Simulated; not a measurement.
# LaZn (Pm-3m): Grüneisen parameters, part 2 of 2

Wanted: mode Grüneisen parameters of LaZn (Pm-3m).

DFT PBEsol, scalar-relativistic, plane waves, PAW; PAW set soft_1.

So far, highest frequency on the path or at a solved wavevector (cm⁻¹): step 2 (response at finite wavevector) 136; step 4 (phonons at the other volume, volume ratio 0.97) 144.

## Step 5: Relaxing at another volume, volume ratio 1.03

The volume is scaled by 1.03 and held; symmetry leaves nothing to relax, so this is a single point. The modes can then be followed against volume.

Contents of input.yaml:

```yaml
crystal:
  lattice:
    - [3.7246098896, 0.0, 0.0]
    - [0.0, 3.7246098896, 0.0]
    - [0.0, 0.0, 3.7246098896]
  atoms:
    - { symbol: La, position: [0.5, 0.5, 0.5] }
    - { symbol: Zn, position: [0.0, 0.0, 0.0] }
kpoints:
  mp_grid: { grid: [12, 12, 12] }
hamiltonian:
  xc: pbesol
  pseudopotentials: { kind: paw, paw: { folder: soft_1 }, xc_functional: pbe }
scf:
  occupations: { method: methfessel_paxton, width: 0.2 }
output:
  forces: true
  stress: true
  eigenvalues: true
```

The run is started by

```
$ dft run input.yaml --threads 4 --pin off --max-ram 10240MiB --backend cpu --events-out ev --progress --plain --runs-dir out
```

Numbers of over 12 decimals in the logs are rounded to 6 here.

What it wrote:

```text
[...]
Crystal: 2 atoms, lattice volume = 51.670 Å³
Basis set: ecut = 420 eV, 1021 PW (Γ), exchange–correlation on 50×50×50 points (8 copies of the dense FFT grid, shifted against one another)
Bands: 16, of which v1, the nominal top of the filled ones, is band 12 counted from 1 (11 counted from 0)
Symmetry: 48 space group operations
[...]
k-points: 84 of 1728
[...]
--- Band table (eV; the first three rows and the last of 84) ---
  k-point 0: bands = [... 8 lower, 3.9453, 4.7225, 10.4053, 10.4053, 12.5567, 12.5567, 12.5567, 12.7004]
  k-point 1: bands = [... 8 lower, 3.9461, 4.8395, 10.4318, 10.4713, 12.4895, 12.5469, 12.5469, 12.6870]
  k-point 2: bands = [... 8 lower, 3.9483, 5.1704, 10.5080, 10.5587, 12.3297, 12.5077, 12.5077, 12.6471]
  k-point 83: bands = [... 8 lower, 4.0669, 8.6723, 8.6723, 8.6723, 9.2207, 12.7310, 12.7310, 12.7310]
[key lines of the parts left out:]
SCF converged after 10 iterations
Free energy (F): -9442.929760 eV
Fermi energy:    10.830199 eV
P = ⅓ Tr σ = -1.4734 GPa (-14.734 kbar)
```

The job ended after 1.9 s (4 threads of Arm Neoverse V1, shared host; peak memory 0.39 GiB).

This step gave:

```yaml
pressure: -1.473 GPa
volume_per_atom: 25.84 Å³
```

The run ends at a pressure of -1.47 GPa.

## Step 6: Phonons at the other volume, volume ratio 1.03

The phonons are repeated at this volume on the same k and q meshes.

Edit input.yaml of step 5 so:

```diff
@@ -16,4 +16,11 @@
 output:
-  forces: true
-  stress: true
   eigenvalues: true
+phonons:
+  method: dfpt
+  qmesh: [4, 4, 4]
+  temperatures: { t_max: 1000, t_step: 50 }
+  qpath:
+    path:
+      - [[0.0, 0.0, 0.0], [0.0, 0.5, 0.0], [0.5, 0.5, 0.0], [0.0, 0.0, 0.0], [0.5, 0.5, 0.5], [0.0, 0.5, 0.0]]
+      - [[0.5, 0.5, 0.5], [0.5, 0.5, 0.0]]
+    npoints: 10
```

What it wrote:

```text
[...]
Crystal: 2 atoms, lattice volume = 51.670 Å³
Basis set: ecut = 420 eV, 1021 PW (Γ), exchange–correlation on 50×50×50 points (8 copies of the dense FFT grid, shifted against one another)
Bands: 16, of which v1, the nominal top of the filled ones, is band 12 counted from 1 (11 counted from 0)
Symmetry: 48 space group operations
k-points: 84 of 1728
[...]
Γ frequencies (cm⁻¹): 0.00 0.00 0.00 113.91 113.91 113.91
--- Phonons (arbitrary-q DFPT): 10 irreducible q on the 4×4×4 mesh ---
[...]
interpolated dispersion: 62 rows × 6 modes
[...]
zero-point energy: 0.032384 eV/cell   skipped modes (ω ≤ 0): 3   left out of the sums: 6.25e-5 of the cell's modes: C_V's classical limit lies that fraction below 3 k_B per atom; for a crystal, a wire or a layer, F and S can be off by more, and a phonons.interpolated_qmesh denser along its periods is the remedy for the sampling
[key lines of the parts left out:]
SCF converged after 11 iterations
Free energy (F): -9442.929760 eV
Fermi energy:    10.830197 eV
```

The job ended after 8 min (4 threads; peak memory 2.6 GiB; 31 min of CPU time).

This step gave:

* sum-rule residual before enforcement: 1.43e-4 eV/Å²
* lowest frequency on the path: 0 cm⁻¹
* highest frequency on the path or at a solved wavevector: 128.1 cm⁻¹
* mean frequency: 87.1 cm⁻¹
* Debye temperature (second moment): 170 K
* logarithmic mean frequency: 81.5 cm⁻¹
* highest optical mode at the zone centre (no LO-TO term): 113.9 cm⁻¹
* lowest optical zone-centre mode: 113.9 cm⁻¹
* lowest mode on the q mesh (acoustic modes at Γ apart): 17.27 cm⁻¹
* zero-point energy per atom: 16.19 meV
* heat capacity at 300 K: 24.55 J/(mol atoms K)
* vibrational entropy at 300 K: 48.59 J/(mol atoms K)

The highest optical mode at the zone centre (no LO-TO term) is 113.9 cm⁻¹, -7.0 cm⁻¹ against the base run.

## Step 7: Grüneisen parameters

The Grüneisen parameter of a mode is minus the logarithmic change of its frequency with volume, −d ln ω / d ln V; weighted by heat capacity it gives the expansion.

This step gave:

```yaml
bulk_modulus: 53.3 GPa
```

Phonon branches along the path, in cm⁻¹:

```csv
point,branch 1,branch 2,branch 3,branch 4,branch 5,branch 6
Γ,0,0,0,121,121,121
halfway,52,52,65,120,120,122
X,83,83,90,108,108,109
halfway,51,66,72,108,121,123
M,-13,-13,64,106,134,134
halfway,34,58,95,105,115,123
Γ,0,0,0,121,121,121
halfway,64,64,72,115,120,120
R,102,102,102,120,120,120
halfway,44,71,99,101,121,129
X,83,83,90,108,108,109
jump to R,102,102,102,120,120,120
halfway,57,57,90,108,135,135
M,-13,-13,64,106,134,134
```

The same for volume x 0.97:

```csv
point,branch 1,branch 2,branch 3,branch 4,branch 5,branch 6
Γ,0,0,0,128,128,128
X,86,86,93,114,114,114
M,-27,-27,68,112,141,141
Γ,0,0,0,128,128,128
R,108,108,108,124,124,124
X,86,86,93,114,114,114
R,108,108,108,124,124,124
M,-27,-27,68,112,141,141
```

The same for volume x 1.03:

```csv
point,branch 1,branch 2,branch 3,branch 4,branch 5,branch 6
Γ,0,0,0,114,114,114
X,79,79,86,103,103,104
M,17,17,60,101,126,126
Γ,0,0,0,114,114,114
R,97,97,97,117,117,117
X,79,79,86,103,103,104
R,97,97,97,117,117,117
M,17,17,60,101,126,126
```

The first set of phonon branches as a text plot (rows in cm⁻¹):

```
    140 |
    133 |            *****                  *    ***       ******
    126 |  **       **   ********        *****  ******    *
    119 |******    *      *   ************** ****   ***   *
    112 |      *****      *****      ** *        **   ****
    105 |           ******   *         *      ****** **** *******
     97 |                    *               *  *   **    * *
     90 |      ***                          **        * **   *
     83 |      ****        ** *        *   *     *    **** *
     76 |     *   **                 **  **       *  *  *     *
     69 |    **   * **    *    *        *   *      **  *    *  *
     62 |   **     *  ********          ****      *             *
     55 |   *       *               *  *              *      *
     48 |                     * *                  * *
     41 |  *        **   *     *     **             *
     34 | **               ****                               *
     27 |            **   *    *** **
     19 | *             **      *  *                           *
     12 |*            *          *
      5 |
     -2 |                         *                             *
     -9 |               *
    -16 |              *
    -23 |
         Γ      X      M          Γ            R        X|R     M
```

## Step 8: What came out

```yaml
bulk_modulus: 53.3 GPa
```

No expansion is given, because modes are imaginary at one volume or more. The highest optical mode at Γ goes from 128 to 114 cm⁻¹ as the cell grows, a Grüneisen parameter of 1.98. Branches are matched by rank, so values near crossings are rough. With no gap, or one that is small against the smearing, the frequencies hang on the k mesh and the smearing, most of all near Kohn anomalies. The phonon runs are without spin polarisation, although the cell has an odd electron count. Spin-orbit coupling is left out, which can matter for the heavy elements here. The PAW files were made for PBE and serve the other functionals too.

[Logs are printed without paths, hosts, clocks, repeated set-up lines and the standing remarks that a program may print on its own settings, such as how far it seeks lower states.]

[Hosts, paths, dates, database ids (printed as entryN), source tags and the programs' standing remarks are cut or masked in the printed files.]
